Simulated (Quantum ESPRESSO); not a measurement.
# Monolayer H-MoTe2: surface electronic structure, part 3 of 5

Wanted: the bands by layer, the work function or ionisation potential, and valence spectra of monolayer H-MoTe2. Spin–orbit coupling is left out of the bands unless a step names it.

What experiments report for this system:
- Band energy, valence band maximum at K minus valence band top at Gamma: 0.615 eV (ARPES (He I, 21.2 eV); pristine exfoliated monolayer, measured at 30-40 K). “Direct Measurement of the Electronic Structure and band gap nature of atomic-layer-thick 2H-MoTe2”, 2020, arxiv:2001.05894.

Quantum ESPRESSO 7.5; DFT, PBEsol, plane waves, ultrasoft GBRV pseudopotentials, scalar-relativistic.

So far, gap on the k-mesh (eV): step 3 (relaxation) 1.13.

## (4) Self-consistent run

The self-consistent run comes first.

File scf.in:

```
&control
  calculation = 'scf'
  prefix = 'pes'
  outdir = './tmp'
  pseudo_dir = './pp'
  tprnfor = .true.
/
&system
  ibrav = 0
  nat = 3
  ntyp = 2
  ecutwfc = 40.0
  ecutrho = 200.0
  occupations = 'smearing'
  nbnd = 21
  smearing = 'fd'
  degauss = 0.00147
/
&electrons
  conv_thr = 1.8e-08
  mixing_beta = 0.3
  electron_maxstep = 120
  mixing_mode = 'local-TF'
/
ATOMIC_SPECIES
Te 127.6000 te_pbesol_v1.uspp.F.UPF
Mo 95.9500 mo_pbesol_v1.uspp.F.UPF
CELL_PARAMETERS angstrom
 3.518199740 0.000000000 0.000000000
 -1.759099870 3.046848930 0.000000000
 0.000000000 0.000000000 18.605186640
ATOMIC_POSITIONS crystal
Te 0.666666670 0.333333330 0.596526050
Mo 0.333333330 0.666666670 0.500000000
Te 0.666666670 0.333333330 0.403473950
K_POINTS automatic
12 12 1 0 0 0
```

The run is started by

```console
$ OMP_NUM_THREADS=1 mpirun -n 4 pw.x -nk 4 -in scf.in > scf.out
```

Log:

```text
[banner, memory and clock lines left out]
Program PWSCF v.7.5 starts

          URL

     Message from routine setup:
     using ibrav=0 with symmetry is DISCOURAGED, use correct ibrav instead

     G-vector sticks info

     bravais-lattice index     =            0
     lattice parameter (alat)  =       6.6484  a.u.
     unit-cell volume          =    1345.8667 (a.u.)^3
     number of atoms/cell      =            3
     number of atomic types    =            2
     number of electrons       =        26.00
     number of Kohn-Sham states=           21
     kinetic-energy cutoff     =      40.0000  Ry
     charge density cutoff     =     200.0000  Ry
     scf convergence threshold =      1.8E-08
     mixing beta               =       0.3000
     number of iterations used =            8  local-TF  mixing
     Exchange-correlation= SLA  PW   PSX  PSC
                           (   1   4  10   8   0   0   0)

     celldm(1)=   6.648434  celldm(2)=   0.000000  celldm(3)=   0.000000
     celldm(4)=   0.000000  celldm(5)=   0.000000  celldm(6)=   0.000000

     crystal axes: (cart. coord. in units of alat)
               a(1) = (   1.000000   0.000000   0.000000 )
               a(2) = (  -0.500000   0.866025   0.000000 )
               a(3) = (   0.000000   0.000000   5.288269 )

     reciprocal axes: (cart. coord. in units 2 pi/alat)
               b(1) = (  1.000000  0.577351 -0.000000 )
               b(2) = (  0.000000  1.154701  0.000000 )
               b(3) = (  0.000000 -0.000000  0.189098 )

     PseudoPot. # 1 for Te read from file:
     ./pp/te_pbesol_v1.uspp.F.UPF
     Pseudo is Ultrasoft + core correction, Zval =  6.0
     Generated by new atomic code, or converted to UPF format
     Using radial grid of  891 points,  5 beta functions with:
                l(1) =   0
                l(2) =   0
                l(3) =   1
                l(4) =   1
                l(5) =   2
     Q(r) pseudized with  6 coefficients,  rinner =    1.800   1.800   1.800
                                                       1.800   1.800

     PseudoPot. # 2 for Mo read from file:
     ./pp/mo_pbesol_v1.uspp.F.UPF
     Pseudo is Ultrasoft + core correction, Zval = 14.0
     Generated by new atomic code, or converted to UPF format
     Using radial grid of  889 points,  6 beta functions with:
                l(1) =   0
                l(2) =   0
                l(3) =   1
                l(4) =   1
                l(5) =   2
                l(6) =   2
     Q(r) pseudized with  6 coefficients,  rinner =    1.000   1.000   1.000
                                                       1.000   1.000

     atomic species   valence    mass     pseudopotential
     Te                6.00   127.60000     Te( 1.00)
     Mo               14.00    95.95000     Mo( 1.00)

     12 Sym. Ops. (no inversion) found

   Cartesian axes

     site n.     atom                  positions (alat units)
         1        Te     tau(   1) = (   0.5000000   0.2886750   3.1545902  )
         2        Mo     tau(   2) = (  -0.0000000   0.5773500   2.6441345  )
         3        Te     tau(   3) = (   0.5000000   0.2886750   2.1336788  )

     number of k points=    19  Fermi-Dirac smearing, width (Ry)=  0.0015
                       cart. coord. in units 2pi/alat
        k(    1) = (   0.0000000   0.0000000   0.0000000), wk =   0.0138889
        k(    2) = (   0.0000000   0.0962251   0.0000000), wk =   0.0833333
        k(    3) = (   0.0000000   0.1924502   0.0000000), wk =   0.0833333
        k(    4) = (   0.0000000   0.2886753   0.0000000), wk =   0.0833333
        k(    5) = (   0.0000000   0.3849004   0.0000000), wk =   0.0833333
        k(    6) = (   0.0000000   0.4811254   0.0000000), wk =   0.0833333
        k(    7) = (   0.0000000  -0.5773505   0.0000000), wk =   0.0416667
        k(    8) = (   0.0833333   0.1443376   0.0000000), wk =   0.0833333
        k(    9) = (   0.0833333   0.2405627   0.0000000), wk =   0.1666667
        k(   10) = (   0.0833333   0.3367878   0.0000000), wk =   0.1666667
        k(   11) = (   0.0833333   0.4330129   0.0000000), wk =   0.1666667
        k(   12) = (   0.0833333   0.5292380   0.0000000), wk =   0.1666667
        k(   13) = (   0.1666667   0.2886753   0.0000000), wk =   0.0833333
        k(   14) = (   0.1666667   0.3849004   0.0000000), wk =   0.1666667
        k(   15) = (   0.1666667   0.4811254   0.0000000), wk =   0.1666667
        k(   16) = (   0.1666667   0.5773505   0.0000000), wk =   0.0833333
        k(   17) = (   0.2500000   0.4330129   0.0000000), wk =   0.0833333
        k(   18) = (   0.2500000   0.5292380   0.0000000), wk =   0.1666667
        k(   19) = (   0.3333333   0.5773505   0.0000000), wk =   0.0277778

     Dense  grid:    64137 G-vectors     FFT dimensions: (  30,  30, 160)

     Smooth grid:    46179 G-vectors     FFT dimensions: (  27,  27, 144)

     Initial potential from superposition of free atoms

     starting charge      25.9986, renormalised to      26.0000

     negative rho (up, down):  2.294E-03 0.000E+00
     Starting wfcs are   21 randomized atomic wfcs

     per-process dynamical memory:    52.8 Mb

     Self-consistent Calculation

     iteration #  1     ecut=    40.00 Ry     beta= 0.30
     Davidson diagonalization with overlap
     ethr =  1.00E-02,  avg # of iterations =  6.6

     negative rho (up, down):  1.101E-03 0.000E+00

     total energy              =    -192.27950347 Ry
     estimated scf accuracy    <       0.59411199 Ry

     iteration #  2     ecut=    40.00 Ry     beta= 0.30
     Davidson diagonalization with overlap
     ethr =  2.29E-03,  avg # of iterations =  1.0

     negative rho (up, down):  2.856E-04 0.000E+00

     total energy              =    -192.25533266 Ry
     estimated scf accuracy    <       0.22452070 Ry

     iteration #  3     ecut=    40.00 Ry     beta= 0.30
     Davidson diagonalization with overlap
     ethr =  8.64E-04,  avg # of iterations =  1.8

     negative rho (up, down):  7.286E-05 0.000E+00

     total energy              =    -192.25777019 Ry
     estimated scf accuracy    <       0.03763855 Ry

     iteration #  4     ecut=    40.00 Ry     beta= 0.30
     Davidson diagonalization with overlap
     ethr =  1.45E-04,  avg # of iterations =  5.5

     negative rho (up, down):  5.738E-05 0.000E+00

     total energy              =    -192.25737191 Ry
     estimated scf accuracy    <       0.00896036 Ry

     iteration #  5     ecut=    40.00 Ry     beta= 0.30
     Davidson diagonalization with overlap
     ethr =  3.45E-05,  avg # of iterations =  3.7

     negative rho (up, down):  3.717E-05 0.000E+00

[...]
estimated scf accuracy    <       0.00214394 Ry

     iteration #  7     ecut=    40.00 Ry     beta= 0.30
     Davidson diagonalization with overlap
     ethr =  8.25E-06,  avg # of iterations =  2.1

     negative rho (up, down):  1.699E-03 0.000E+00

     total energy              =    -192.25786497 Ry
     estimated scf accuracy    <       0.00141436 Ry

     iteration #  8     ecut=    40.00 Ry     beta= 0.30
     Davidson diagonalization with overlap
     ethr =  5.44E-06,  avg # of iterations =  5.2

     negative rho (up, down):  1.326E-03 0.000E+00

     total energy              =    -192.25803750 Ry
     estimated scf accuracy    <       0.00063679 Ry

     iteration #  9     ecut=    40.00 Ry     beta= 0.30
     Davidson diagonalization with overlap
     ethr =  2.45E-06,  avg # of iterations =  1.4

     negative rho (up, down):  2.596E-03 0.000E+00

     total energy              =    -192.25812567 Ry
     estimated scf accuracy    <       0.00028482 Ry

     iteration # 10     ecut=    40.00 Ry     beta= 0.30
     Davidson diagonalization with overlap
     ethr =  1.10E-06,  avg # of iterations =  6.3

     negative rho (up, down):  2.315E-03 0.000E+00

     total energy              =    -192.25816439 Ry
     estimated scf accuracy    <       0.00003068 Ry

     iteration # 11     ecut=    40.00 Ry     beta= 0.30
     Davidson diagonalization with overlap
     ethr =  1.18E-07,  avg # of iterations =  2.0

     negative rho (up, down):  2.217E-03 0.000E+00

     total energy              =    -192.25817244 Ry
     estimated scf accuracy    <       0.00000562 Ry

     iteration # 12     ecut=    40.00 Ry     beta= 0.30
     Davidson diagonalization with overlap
     ethr =  2.16E-08,  avg # of iterations =  1.8

     negative rho (up, down):  2.236E-03 0.000E+00

     total energy              =    -192.25817265 Ry
     estimated scf accuracy    <       0.00000142 Ry

     iteration # 13     ecut=    40.00 Ry     beta= 0.30
     Davidson diagonalization with overlap
     ethr =  5.44E-09,  avg # of iterations =  1.3

     negative rho (up, down):  2.252E-03 0.000E+00

     total energy              =    -192.25817277 Ry
     estimated scf accuracy    <       0.00000037 Ry

     iteration # 14     ecut=    40.00 Ry     beta= 0.30
     Davidson diagonalization with overlap
     ethr =  1.43E-09,  avg # of iterations =  2.1

     negative rho (up, down):  2.252E-03 0.000E+00

     total energy              =    -192.25817288 Ry
     estimated scf accuracy    <       0.00000003 Ry

     iteration # 15     ecut=    40.00 Ry     beta= 0.30
     Davidson diagonalization with overlap
     ethr =  1.19E-10,  avg # of iterations =  2.7

     negative rho (up, down):  2.254E-03 0.000E+00

     End of self-consistent calculation

          k = 0.0000 0.0000 0.0000 (  5771 PWs)   bands (ev):

   -60.0115 -34.2028 -34.0670 -34.0670 -12.1482 -11.1726  -4.4902  -1.1844
    -1.0871  -1.0871  -0.2807  -0.2807   0.1132   3.7611   3.7611   4.0481
     4.0481   4.5634   5.0462   5.5789   6.8729

          k = 0.0000 0.0962 0.0000 (  5783 PWs)   bands (ev):

   -60.0109 -34.2009 -34.0759 -34.0691 -12.0503 -11.1047  -4.3832  -1.3723
    -1.3101  -1.0057  -0.4140  -0.2003   0.1068   3.3540   3.4678   3.8321
     3.8510   4.7116   5.1648   5.7430   7.3078

          k = 0.0000 0.1925 0.0000 (  5771 PWs)   bands (ev):

   -60.0091 -34.1957 -34.1004 -34.0748 -11.7660 -10.9080  -4.0880  -1.8998
    -1.7972  -0.7747  -0.7383  -0.2474   0.0288   2.5943   2.8327   3.3422
     4.0427   5.0353   5.5072   6.0542   7.6855

          k = 0.0000 0.2887 0.0000 (  5742 PWs)   bands (ev):

   -60.0066 -34.1886 -34.1335 -34.0826 -11.3264 -10.6063  -3.7316  -2.6632
    -2.4121  -1.1151  -0.5751  -0.4375  -0.2071   2.1140   2.8202   2.8648
     4.2115   5.5336   6.0429   6.4752   7.5104

          k = 0.0000 0.3849 0.0000 (  5738 PWs)   bands (ev):

   -60.0041 -34.1814 -34.1665 -34.0904 -10.7990 -10.2521  -3.9421  -3.1660
    -2.9679  -1.4402  -0.8724  -0.3979  -0.0726   2.0822   2.4070   3.2766
     4.3073   6.0824   6.3844   6.5821   7.0599

          k = 0.0000 0.4811 0.0000 (  5742 PWs)   bands (ev):

   -60.0023 -34.1905 -34.1762 -34.0960 -10.3198  -9.9433  -4.6273  -3.8045
    -2.8385  -1.6545  -1.0196  -0.3007   0.2112   2.1618   2.2494   3.7141
     4.3450   5.0554   6.4818   6.8499   7.4484

          k = 0.0000-0.5774 0.0000 (  5770 PWs)   bands (ev):

   -60.0016 -34.1993 -34.1743 -34.0981 -10.1124  -9.8153  -4.9316  -4.0564
    -2.8022  -1.7288  -1.0604  -0.1716   0.3172   2.0853   2.3761   3.8976
     4.3534   4.5021   6.4581   7.1685   7.3472

          k = 0.0833 0.1443 0.0000 (  5773 PWs)   bands (ev):

   -60.0096 -34.1973 -34.0922 -34.0734 -11.8591 -10.9723  -4.1809  -1.7030
    -1.6411  -0.8644  -0.7535  -0.0961   0.0677   2.8429   2.8913   3.4030
     3.9840   4.9370   5.3981   5.9746   7.5912

          k = 0.0833 0.2406 0.0000 (  5750 PWs)   bands (ev):

[...]
4.1225   5.3552   5.8468   6.3614   7.9634

          k = 0.0833 0.3368 0.0000 (  5726 PWs)   bands (ev):

[...]
4.1843   5.9418   6.4523   6.8757   7.1722

          k = 0.0833 0.4330 0.0000 (  5749 PWs)   bands (ev):

[...]
4.1640   5.7642   6.7143   6.9428   7.5420

          k = 0.0833 0.5292 0.0000 (  5753 PWs)   bands (ev):

[...]
4.0735   4.7932   7.1240   7.3910   7.6322

          k = 0.1667 0.2887 0.0000 (  5739 PWs)   bands (ev):

[...]
4.1361   5.8723   6.3799   6.8529   7.7767

          k = 0.1667 0.3849 0.0000 (  5751 PWs)   bands (ev):

[...]
4.1655   6.4287   6.8061   7.0042   7.4901

          k = 0.1667 0.4811 0.0000 (  5748 PWs)   bands (ev):

[...]
4.2702   5.4666   7.4015   7.4187   7.9417

          k = 0.1667 0.5774 0.0000 (  5752 PWs)   bands (ev):

   -60.0011 -34.1886 -34.1727 -34.1184  -9.9758  -9.7083  -4.5956  -4.0074
    -2.7273  -2.1483  -1.5567  -1.0409   0.4119   2.0372   2.6710   3.0177
     4.3407   4.9159   7.5182   7.6890   8.1655

          k = 0.2500 0.4330 0.0000 (  5759 PWs)   bands (ev):

   -60.0016 -34.1750 -34.1743 -34.1227 -10.1740  -9.8280  -4.1063  -3.6449
    -2.5536  -2.3532  -2.1380  -0.8184   0.2853   2.0673   2.4530   2.6470
     4.3714   6.0401   7.0036   7.5039   7.5848

          k = 0.2500 0.5292 0.0000 (  5745 PWs)   bands (ev):

   -60.0007 -34.1769 -34.1717 -34.1357  -9.8966  -9.6441  -4.2008  -3.9663
    -2.8216  -2.3711  -2.2852  -1.0634   0.4764   1.9027   2.5728   2.9121
     4.6144   5.3870   6.5655   7.7442   8.4170

          k = 0.3333 0.5774 0.0000 (  5775 PWs)   bands (ev):

   -60.0004 -34.1708 -34.1678 -34.1504  -9.7966  -9.5736  -4.0383  -3.8833
    -3.3204  -2.4306  -2.3666  -1.1494   0.6084   1.7397   2.4323   3.2053
     4.7882   5.6735   5.7179   7.9558   9.0513

     the Fermi energy is     1.1111 ev

!    total energy              =    -192.25817288 Ry
     estimated scf accuracy    <          4.8E-10 Ry
     smearing contrib. (-TS)   =      -0.00000000 Ry
     internal energy E=F+TS    =    -192.25817288 Ry

     The total energy is F=E-TS. E is the sum of the following terms:
     one-electron contribution =    -777.84851763 Ry
     hartree contribution      =     390.55908487 Ry
     xc contribution           =     -48.02433531 Ry
     ewald contribution        =     243.05559519 Ry

     convergence has been achieved in  15 iterations

     negative rho (up, down):  2.254E-03 0.000E+00

     Forces acting on atoms (cartesian axes, Ry/au):

     atom    1 type  1   force =    -0.00000000   -0.00000000    0.00335616
     atom    2 type  2   force =     0.00000000    0.00000000    0.00000000
     atom    3 type  1   force =    -0.00000000    0.00000000   -0.00335616

     Total force =     0.004746     Total SCF correction =     0.000002

     XML data file, charge density, pseudopotentials, collected wavefunctions

                                        0.00s GPU  (     330 calls)
```

Elapsed: 79 s, on 4 MPI ranks of Intel Xeon at 2.50GHz (Skylake/Cascade Lake), shared host.

Numbers from this step:

```yaml
free_energy: -2615.8057 eV
gap_on_the_k_mesh: 1.131 eV
```

## (5) Planar potential and vacuum level

pp.x writes the bare plus Hartree potential and average.x takes its planar mean, whose flat part in the vacuum is the vacuum level.

File pp.in:

```
&inputpp
  prefix = 'pes'
  outdir = './tmp'
  filplot = 'v.dat'
  plot_num = 11
/
```

File average.in:

```
1
v.dat
1.0
400
3
3.779
```

The run is started by

```console
$ OMP_NUM_THREADS=1 pp.x -in pp.in > pp.out
$ OMP_NUM_THREADS=1 average.x < average.in > average.out
```

Log:

```text
[banner, memory and clock lines left out]
Program POST-PROC v.7.5 starts

          URL

     ./tmp/pes.save/

     IMPORTANT: XC functional enforced from input :
     Exchange-correlation= PBESOL
                           (   1   4  10   8   0   0   0)
     Any further DFT definition will be discarded
     Please, verify this is what you really want

     G-vector sticks info

     negative rho (up, down):  2.254E-03 0.000E+00

     Calling punch_plot, plot_num =  11
     Writing data to file  v.dat
     Message from routine chdens:
     namelist plot not found or invalid, exiting
```

The job ended after 5.3 s (1 MPI rank).

Numbers from this step:

```yaml
ionisation_potential_upper_face: 4.926 eV
upper_vacuum_level_less_the_lowest_empty_level_kohn_sham_affinity: 3.794 eV
ionisation_potential_lower_face: 4.926 eV
```

From the valence-band maximum. The planar mean, electrostatic potential by z:

| z (Å) | planar mean, electrostatic potential (eV) |
| --- | --- |
| 0.0 | 4.93 |
| 0.5 | 4.93 |
| 1.0 | 4.93 |
| 1.5 | 4.93 |
| 2.0 | 4.93 |
| 2.5 | 4.93 |
| 3.0 | 4.93 |
| 3.5 | 4.92 |
| 4.0 | 4.92 |
| 4.5 | 4.91 |
| 5.0 | 4.86 |
| 5.5 | 4.68 |
| 6.0 | 3.94 |
| 6.5 | 1.16 |
| 7.0 | 10.3 |
| 7.5 | 22.1 |
| 8.0 | 9.93 |
| 8.5 | -4.33 |
| 9.0 | -16.4 |
| 9.5 | -19.1 |
| 10.0 | -5.82 |
| 10.5 | 5.70 |
| 11.0 | 21.5 |
| 11.5 | 14.1 |
| 12.0 | 0.948 |
| 12.5 | 3.60 |
| 13.0 | 4.60 |
| 13.5 | 4.84 |
| 14.0 | 4.90 |
| 14.5 | 4.92 |
| 15.0 | 4.92 |
| 15.5 | 4.93 |
| 16.0 | 4.93 |
| 16.5 | 4.93 |
| 17.0 | 4.93 |
| 17.5 | 4.93 |
| 18.0 | 4.93 |
| 18.5 | 4.93 |

(Continued in part 4 of 5.)

[Logs are printed without paths, hosts, clocks, repeated set-up lines and the standing remarks that a program may print on its own settings, such as how far it seeks lower states.]

[Hosts, paths, dates, database ids (printed as entryN), source tags and the programs' standing remarks are cut or masked in the printed files.]

[Maps of the electrostatic potential energy from the unnamed code leave out the sawtooth potential of an applied field or a dipole correction, so their vacuum need not be flat; work functions include it.]
